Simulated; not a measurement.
# Mn3GaC: which magnetic order is lowest

Aim: find out whether Mn3GaC carries moments, and which collinear order costs least.

Method: LDA; plane-wave spin-polarised DFT, collinear, default PAW files, self-consistent single point.

In doubt: warnings of the run leave room for a lower electronic state (steps 3, 4), so energies may not be the lowest and differences between runs may mislead.

## 1. The starting structure

It takes space group Pm-3m (No. 221, cubic). Conventional cell: a = 3.896 Å, b = 3.896 Å, c = 3.896 Å, α = 90.00°, β = 90.00°, γ = 90.00°. Nearest to Mn lie 2 C at 1.95 Å and 8 Mn at 2.75 Å and 4 Ga at 2.75 Å. Nearest to Ga lie 12 Mn at 2.75 Å. Nearest to C lie 6 Mn at 1.95 Å. Farther neighbours are not listed.

As a file:

```cif
data_structure
_symmetry_space_group_name_H-M 'Pm-3m'
_symmetry_Int_Tables_number 221
_cell_length_a 3.8960
_cell_length_b 3.8960
_cell_length_c 3.8960
_cell_angle_alpha 90.000
_cell_angle_beta 90.000
_cell_angle_gamma 90.000
_cell_volume 59.14
loop_
_atom_site_label
_atom_site_type_symbol
_atom_site_symmetry_multiplicity
_atom_site_Wyckoff_symbol
_atom_site_fract_x
_atom_site_fract_y
_atom_site_fract_z
_atom_site_occupancy
Mn1 Mn 3 c 0.00000 0.50000 0.50000 1
Ga1 Ga 1 a 0.00000 0.00000 0.00000 1
C1 C 1 b 0.50000 0.50000 0.50000 1
```

## 2. Run 1 (ferro +++)

The first start has every moment pointing the same way.

File input.yaml:

```yaml
crystal:
  lattice:
    - [3.896, 0.0, 0.0]
    - [0.0, 3.896, 0.0]
    - [0.0, 0.0, 3.896]
  atoms:
    - { symbol: Mn, position: [0.0, 0.5, 0.5], spin: 3.5 }
    - { symbol: Mn, position: [0.5, 0.0, 0.5], spin: 3.5 }
    - { symbol: Mn, position: [0.5, 0.5, 0.0], spin: 3.5 }
    - { symbol: Ga, position: [0.0, 0.0, 0.0] }
    - { symbol: C, position: [0.5, 0.5, 0.5] }
magnetization:
  spin_polarized: true
kpoints:
  mp_grid: { grid: [10, 10, 10] }
hamiltonian:
  xc: lda
scf:
  occupations: { method: fermi_dirac, width: 0.15 }
checkpoint:
  write: ground.run
  compress: false
  write_wavefunctions: false
  write_every: 100000
```

Command:

```sh
> dft run input.yaml --threads 4 --pin off --max-ram 8192MiB --backend cpu --events-out ev --progress --plain --runs-dir out
```

Numbers of over 12 decimals in the logs are rounded to 6 here.

Log:

```text
band count auto-derived: 45 (N_el = 62.0; filled up to band 31; 44 by the electrons, moments and atoms)
Engine: dft, aarch64-unknown-linux-gnu
Pseudopotentials: kind: paw
Pseudopotential: Mn, paw, valence charge 15, recommended cutoff 420 eV (normal), Mn.paw
Pseudopotential: Ga, paw, valence charge 13, recommended cutoff 420 eV (normal), Ga.paw
Pseudopotential: C, paw, valence charge 4, recommended cutoff 420 eV (normal), C.paw
Functional definition: SPW92
  exchange = slater_x
  correlation = pw_c
Crystal: 5 atoms, lattice volume = 59.137 Å³
Basis set: ecut = 420 eV, 1189 PW (Γ)
Bands: 45, of which v1, the nominal top of the filled ones, is band 31 counted from 1 (30 counted from 0)
Symmetry: 48 space group operations
Space group: Pm-3m (ITA 221), of the structure as read, at distance tolerance 3.9e-5 Å
Magnetic group: BNS 221.92 (UNI 1594), of the structure as read, at distance tolerance 3.9e-5 Å
k-points: 56 of 1000
Non-local potential: Mn, projectors of the file, l = 0: 3, l = 1: 2, l = 2: 3, l = 3: 1
Non-local potential: Ga, projectors of the file, l = 0: 2, l = 1: 2, l = 2: 3, l = 3: 1
Non-local potential: C, projectors of the file, l = 0: 2, l = 1: 2, l = 2: 1
PAW form: soft (Blöchl's): semilocal exchange-correlation on the pseudo side does not see the compensation charge
PAW frozen core: Mn, regenerated for the run's functional, and the local potential with it (the file was generated under x = pbe(κ = 0.804, μ = 0.219515), c = pbe(β = 0.066725))
PAW frozen core: Ga, regenerated for the run's functional, and the local potential with it (the file was generated under x = pbe(κ = 0.804, μ = 0.219515), c = pbe(β = 0.066725))
PAW frozen core: C, regenerated for the run's functional, and the local potential with it (the file was generated under x = pbe(κ = 0.804, μ = 0.219515), c = pbe(β = 0.066725))
PAW one-centre angular grid: Mn, 590 points (default); XC on 64 Gauss nodes
PAW one-centre angular grid: Ga, 590 points (default); XC on 64 Gauss nodes
PAW one-centre angular grid: C, 110 points (default); XC on 64 Gauss nodes
Initial density: superposition of atomic densities (chi_scale 0.1, normalization cell, long waves kept (reshape's long-wave potential 0.01 eV rms))
Starting moments: Σ|m| = 10.5 μB on 3 of 5 sites
Initial wavefunctions: pseudopotential atomic-orbital guess
Functional: x = slater, c = lda
SCF iter   1: F=—  HF=-15476.574204 eV  |F-HF|=—  |Δ(HF+E_count)|=         —  Δρ=2.00e-1 (↑2.00e-1 ↓1.23e-1)  dr2=7.58e0  dr2_m=1.33e1  M=4.044 μB ∫|m|=4.395 μB  β_m=0.30  ethr=3.10e-3  ⟨swp⟩=5.7  Hψ=17016  notcnv=0  defer=10
Mixer restart at iter 1: flushing history
preconditioner: auto → Kerker (q_TF=auto, 2.750 Å⁻¹)  [metal: Δε(μ)=0.015 eV  Ē_g=11.147 eV  σ=0.150 eV  W_gap=0.03  n_scr=18 (ndim 8)  ℏωp=29.8 eV  f_vac=0.000  D(μ)=4.60/eV (n_scr^D=56)]
spin=Collinear: Kerker preconditioning applied to the charge; magnetization (m = ρ↑ − ρ↓) channel mixes plain (no charge-response kernel on spin).
SCF iter   2: F=—  HF=-15472.294687 eV  |F-HF|=—  |Δ(HF+E_count)|=    4.28e0  Δρ=7.99e-2 (↑7.99e-2 ↓7.56e-2)  dr2=1.46e0  dr2_m=3.07e0  M=5.159 μB ∫|m|=5.611 μB  β_m=0.42  ethr=3.10e-3  ⟨swp⟩=2.9  Hψ=9017  notcnv=0  defer=150
SCF iter   3: F=—  HF=-15473.279751 eV  |F-HF|=—  |Δ(HF+E_count)|=   9.85e-1  Δρ=4.04e-2 (↑2.65e-2 ↓4.04e-2)  dr2=4.95e-1  dr2_m=5.64e-1  M=5.220 μB ∫|m|=5.735 μB  β_m=0.68  ethr=2.36e-3  ⟨swp⟩=2.8  Hψ=7391  notcnv=0  defer=150
SCF iter   4: F=—  HF=-15474.167719 eV  |F-HF|=—  |Δ(HF+E_count)|=   8.88e-1  Δρ=9.37e-3 (↑5.75e-3 ↓9.37e-3)  dr2=1.54e-1  dr2_m=1.52e-2  M=4.837 μB ∫|m|=5.369 μB  β_m=0.84  ethr=7.98e-4  ⟨swp⟩=2.7  Hψ=8812  notcnv=0  defer=156
SCF iter   5: F=—  HF=-15474.092485 eV  |F-HF|=—  |Δ(HF+E_count)|=         —  Δρ=9.65e-3 (↑9.65e-3 ↓2.68e-3)  dr2=3.52e-2  dr2_m=1.36e-2  M=4.549 μB ∫|m|=5.045 μB  β_m=0.84  ethr=2.48e-4  ⟨swp⟩=2.0  Hψ=9188  notcnv=0  defer=170
Mixer restart at iter 5: flushing history
SCF iter   6: F=—  HF=-15474.127653 eV  |F-HF|=—  |Δ(HF+E_count)|=   3.52e-2  Δρ=3.94e-3 (↑3.94e-3 ↓2.65e-3)  dr2=6.45e-3  dr2_m=3.47e-3  M=4.654 μB ∫|m|=5.156 μB  β_m=0.70  ethr=5.68e-5  ⟨swp⟩=2.1  Hψ=9749  notcnv=0  defer=168
SCF iter   7: F=—  HF=-15474.116228 eV  |F-HF|=—  |Δ(HF+E_count)|=   1.14e-2  Δρ=2.17e-3 (↑2.17e-3 ↓9.18e-4)  dr2=4.40e-3  dr2_m=2.80e-4  M=4.597 μB ∫|m|=5.094 μB  β_m=0.78  ethr=1.04e-5  ⟨swp⟩=2.3  Hψ=9315  notcnv=0  defer=168
SCF iter   8: F=—  HF=-15474.117349 eV  |F-HF|=—  |Δ(HF+E_count)|=   1.12e-3  Δρ=7.22e-4 (↑7.22e-4 ↓3.41e-4)  dr2=1.02e-4  dr2_m=1.15e-4  M=4.625 μB ∫|m|=5.124 μB  β_m=0.89  ethr=7.09e-6  ⟨swp⟩=2.0  Hψ=7263  notcnv=0  defer=168
SCF iter   9: F=—  HF=-15474.117424 eV  |F-HF|=—  |Δ(HF+E_count)|=   7.48e-5  Δρ=6.97e-4 (↑6.97e-4 ↓1.69e-4)  dr2=3.47e-4  dr2_m=4.99e-5  M=4.612 μB ∫|m|=5.110 μB  β_m=0.89  ethr=1.65e-7  ⟨swp⟩=2.0  Hψ=9089  notcnv=0  defer=166
SCF iter  10: F=—  HF=-15474.117339 eV  |F-HF|=—  |Δ(HF+E_count)|=   8.47e-5  Δρ=2.49e-4 (↑2.49e-4 ↓1.35e-4)  dr2=8.26e-5  dr2_m=2.07e-6  M=4.619 μB ∫|m|=5.118 μB  β_m=0.95  ethr=1.65e-7  ⟨swp⟩=2.0  Hψ=7201  notcnv=0  defer=166
SCF iter  11: F=—  HF=-15474.117322 eV  |F-HF|=—  |Δ(HF+E_count)|=   1.74e-5  Δρ=6.68e-5 (↑5.68e-5 ↓6.68e-5)  dr2=9.11e-6  dr2_m=2.01e-8  M=4.623 μB ∫|m|=5.123 μB  β_m=0.97  ethr=1.33e-7  ⟨swp⟩=1.9  Hψ=6014  notcnv=0  defer=166
SCF iter  12: F=—  HF=-15474.117321 eV  |F-HF|=—  |Δ(HF+E_count)|=   3.82e-7  Δρ=2.89e-5 (↑7.69e-6 ↓2.89e-5)  dr2=4.09e-7  dr2_m=1.50e-7  M=4.624 μB ∫|m|=5.124 μB  β_m=0.90  ethr=1.47e-8  ⟨swp⟩=1.9  Hψ=5674  notcnv=0  defer=166
SCF iter  13: F=—  HF=-15474.117321 eV  |F-HF|=—  |Δ(HF+E_count)|=   1.41e-8  Δρ=1.66e-5 (↑1.44e-5 ↓1.66e-5)  dr2=9.61e-9  dr2_m=1.29e-7  M=4.625 μB ∫|m|=5.125 μB  β_m=0.95  ethr=6.60e-10  ⟨swp⟩=2.0  Hψ=6393  notcnv=0  defer=166
SCF iter  14: F=-15474.117321 eV  HF=-15474.117321 eV  |F-HF|=7.81e-9  |Δ(HF+E_count)|=   3.14e-9  Δρ=3.17e-6 (↑1.16e-6 ↓3.17e-6)  dr2=9.64e-9  dr2_m=8.09e-10  M=4.625 μB ∫|m|=5.125 μB  ethr=1.55e-11  ⟨swp⟩=1.6  Hψ=13331  notcnv=0
SCF 1 converged in 14 iterations: F = -15474.117321 eV  dr2 = 9.64e-9
  greatest PAW one-centre occupation: 1.001 electrons in one spin orbital (limit 2), on the Mn atom at site 2 (counted from 0), in its partial waves of l = 1
SCF converged after 14 iterations
Magnetization: 4.6251 μB (33.3125 up, 28.6875 down)
Absolute magnetization: 5.1181 μB (∫|ρ↑−ρ↓|, with the PAW one-centre terms)
Spin contamination: 0.0633 ħ² per cell (⟨S²⟩ above its minimum at these occupations)
Per-site moments (μB) at R_I (Å): [(1.397297, 0.80355), (1.397297, 0.80355), (1.397297, 0.80355), (-0.077761, 1.136391), (-0.114696, 0.80355)]
Free energy (F): -15474.117321 eV
Harris-Foulkes:  -15474.117321 eV  (|F-HF|=7.81e-9)
Internal energy: -15473.731033 eV  (E = F + TS)
E sigma→0 (E₀):  -15473.924177 eV
Entropy (-TS):   -0.386288 eV (-77.258 meV/atom)
Fermi energy:    14.998098 eV
--- Per-component energies (eV) ---
  E_band       = -639.152879
  E_kinetic    = 1125.982650
  E_local      = -7245.427877  (includes V_loc(G=0)·N_el)
  E_nonlocal   = 1187.716705
  E_hartree    = 3082.270851
  E_xc         = -457.419159
  E_vxc        = -556.717353  (∫ρ·V_xc dr)
  E_paw        = -5729.794915  (= ΣΔE_a)
  E_vpaw       = -1315.256412  (= ΣTr[D̂ρ^β])
  E_aug_tail   = -0.000097  (compensation charges beyond the density's cutoff)
  E_ewald      = -7440.002362
  E_core_change = 2.943172  (= ΣΔE_core)
  E_smearing   = -0.386288  (= −TS)
  E_closure    = -0.000000  (closes the sum)
  Σ components = -15474.117321   (vs F -15474.117321, Δ=0.00e0)
```

The job ended after 8.8 s (4 threads of Arm Neoverse V1, shared host; peak memory 0.56 GiB; 30 s of CPU time).

Site moment by atom:

```
atom  site moment (μB)
 Mn1              1.40
 Mn2              1.40
 Mn3              1.40
 Ga4             -0.08
  C5             -0.11
```

The run ends ferromagnetic, with moments up to 1.40 μB.

## 3. Order 2, typed as ferri ++−

Now an order with opposed moments, at the same cutoff and smearing.

input.yaml: that of step 2 with these lines changed.

```diff
@@ -8,3 +8,3 @@
     - { symbol: Mn, position: [0.5, 0.0, 0.5], spin: 3.5 }
-    - { symbol: Mn, position: [0.5, 0.5, 0.0], spin: 3.5 }
+    - { symbol: Mn, position: [0.5, 0.5, 0.0], spin: -3.5 }
     - { symbol: Ga, position: [0.0, 0.0, 0.0] }
```

Log:

```text
[...]
Crystal: 5 atoms, lattice volume = 59.137 Å³
Basis set: ecut = 420 eV, 1189 PW (Γ)
Bands: 45, of which v1, the nominal top of the filled ones, is band 31 counted from 1 (30 counted from 0)
Symmetry: 16 space group operations
[...]
k-points: 126 of 1000
[...]
Starting moments: Σ|m| = 10.5 μB on 3 of 5 sites
[...]
SCF iter   1: F=—  HF=-15476.238886 eV  |F-HF|=—  |Δ(HF+E_count)|=         —  Δρ=1.65e-1 (↑1.65e-1 ↓1.28e-1)  dr2=7.84e0  dr2_m=1.02e1  M=0.944 μB ∫|m|=5.176 μB  β_m=0.30  ethr=3.10e-3  ⟨swp⟩=5.3  Hψ=37870  notcnv=0  defer=160
[...]
SCF iter  15: F=-15474.010112 eV  HF=-15474.010112 eV  |F-HF|=2.42e-8  |Δ(HF+E_count)|=   5.18e-9  Δρ=2.97e-6 (↑2.82e-6 ↓2.97e-6)  dr2=2.50e-8  dr2_m=6.97e-11  M=0.762 μB ∫|m|=4.940 μB  ethr=1.03e-10  ⟨swp⟩=1.1  Hψ=24791  notcnv=0
SCF 1 converged in 15 iterations: F = -15474.010112 eV  dr2 = 2.50e-8
[...]
WARN: an SCF from ferromagnetic starting moments (3.50, 3.50, 3.50, 0.00, 0.00 Bohr magnetons, atom by atom) was not made, by what the run has read of turns of its moments that order reads lower: the deck asks for what bars it, or types moments that do (magnetization.spin_polarized, in the input reference, names some of the keys), or the run goes by scf.lower_state_search: light, the default, which as a rule tries one only behind a close that has lost an order of both signs, or on which an open d or half-filled 4f shell of a PAW file has lost a moment that was set nearer to Hund's than to what is left; [rest of the remark cut]
SCF converged after 15 iterations
Magnetization: 0.7622 μB (31.3811 up, 30.6189 down)
Absolute magnetization: 4.9413 μB (∫|ρ↑−ρ↓|, with the PAW one-centre terms)
[...]
Per-site moments (μB) at R_I (Å): [(1.191319, 0.80355), (1.191319, 0.80355), (-1.672992, 0.80355), (-0.021557, 1.136391), (-0.022347, 0.80355)]
Free energy (F): -15474.010112 eV
[...]
Internal energy: -15473.590887 eV  (E = F + TS)
E sigma→0 (E₀):  -15473.800500 eV
Entropy (-TS):   -0.419225 eV (-83.845 meV/atom)
Fermi energy:    14.986412 eV
[...]
```

It took 19 s on 4 threads; peak memory 0.77 GiB; 73 s of CPU time.

Site moment by atom:

```csv
atom,site moment (μB)
Mn1,1.19
Mn2,1.19
Mn3,-1.67
Ga4,-0.02
C5,-0.02
```

The run ends ferrimagnetic, with moments up to 1.67 μB, 21.4 meV an atom above the first run in free energy.

## 4. Start 3: antiferro q=(1/2,1/2,1/2) +−+−+−

Wavevectors q are in fractions of the reciprocal vectors of the first cell as typed.

This order needs a doubled cell of 10 atoms.

input.yaml, the sections that differ from step 3:

```yaml
crystal:
  lattice:
    - [7.792, 0.0, 0.0]
    - [3.896, 3.896, 0.0]
    - [3.896, 0.0, 3.896]
  atoms:
    - { symbol: Mn, position: [0.5, 0.5, 0.5], spin: 3.5 }
    - { symbol: Mn, position: [0.0, 0.5, 0.5], spin: -3.5 }
    - { symbol: Mn, position: [0.0, 0.0, 0.5], spin: 3.5 }
    - { symbol: Mn, position: [0.5, 0.0, 0.5], spin: -3.5 }
    - { symbol: Mn, position: [0.0, 0.5, 0.0], spin: 3.5 }
    - { symbol: Mn, position: [0.5, 0.5, 0.0], spin: -3.5 }
    - { symbol: Ga, position: [0.0, 0.0, 0.0] }
    - { symbol: Ga, position: [0.5, 0.0, 0.0] }
    - { symbol: C, position: [0.75, 0.5, 0.5] }
    - { symbol: C, position: [0.25, 0.5, 0.5] }
kpoints:
  mp_grid: { grid: [5, 10, 10] }
# magnetization, hamiltonian, scf, checkpoint: as in step 3
```

Log:

```text
[...]
Crystal: 10 atoms, lattice volume = 118.273 Å³
Basis set: ecut = 420 eV, 2277 PW (Γ)
Bands: 88, of which v1, the nominal top of the filled ones, is band 62 counted from 1 (61 counted from 0)
Symmetry: 12 space group operations
[...]
k-points: 58 of 500
[...]
Starting moments: Σ|m| = 21 μB on 6 of 10 sites
[...]
Free energy (F): -30948.175158 eV
[...]
Internal energy: -30947.357761 eV  (E = F + TS)
E sigma→0 (E₀):  -30947.766459 eV
Entropy (-TS):   -0.817397 eV (-81.740 meV/atom)
Fermi energy:    14.975625 eV
[...]
[key lines of the parts left out:]
SCF converged after 14 iterations
Magnetization: 0.0000 μB (62.0000 up, 62.0000 down)
```

The job ended after 30 s (4 threads; peak memory 1.1 GiB; 1.9 min of CPU time).

Site moment by atom:

```
atom  site moment (μB)
 Mn1              1.37
 Mn2             -1.37
 Mn3              1.37
 Mn4             -1.37
 Mn5              1.37
 Mn6             -1.37
 Ga7              0.00
 Ga8              0.00
  C9              0.00
 C10              0.00
```

The run ends antiferromagnetic, with moments up to 1.37 μB, 5.95 meV an atom above the first run in free energy.

(Part 1 of 2 ends here.)

[Logs and program files are shortened in this print: banners, set-up blocks, solver, clock and traceback lines can be left out without a mark of their own.]

[Logs are printed without paths, hosts, clocks, repeated set-up lines and the standing remarks that a program may print on its own settings, such as how far it seeks lower states.]

[Hosts, paths, dates, database ids (printed as entryN), source tags and the programs' standing remarks are cut or masked in the printed files.]

[Where a cell is said to come from a database of computed structures, the database is the Materials Project.]
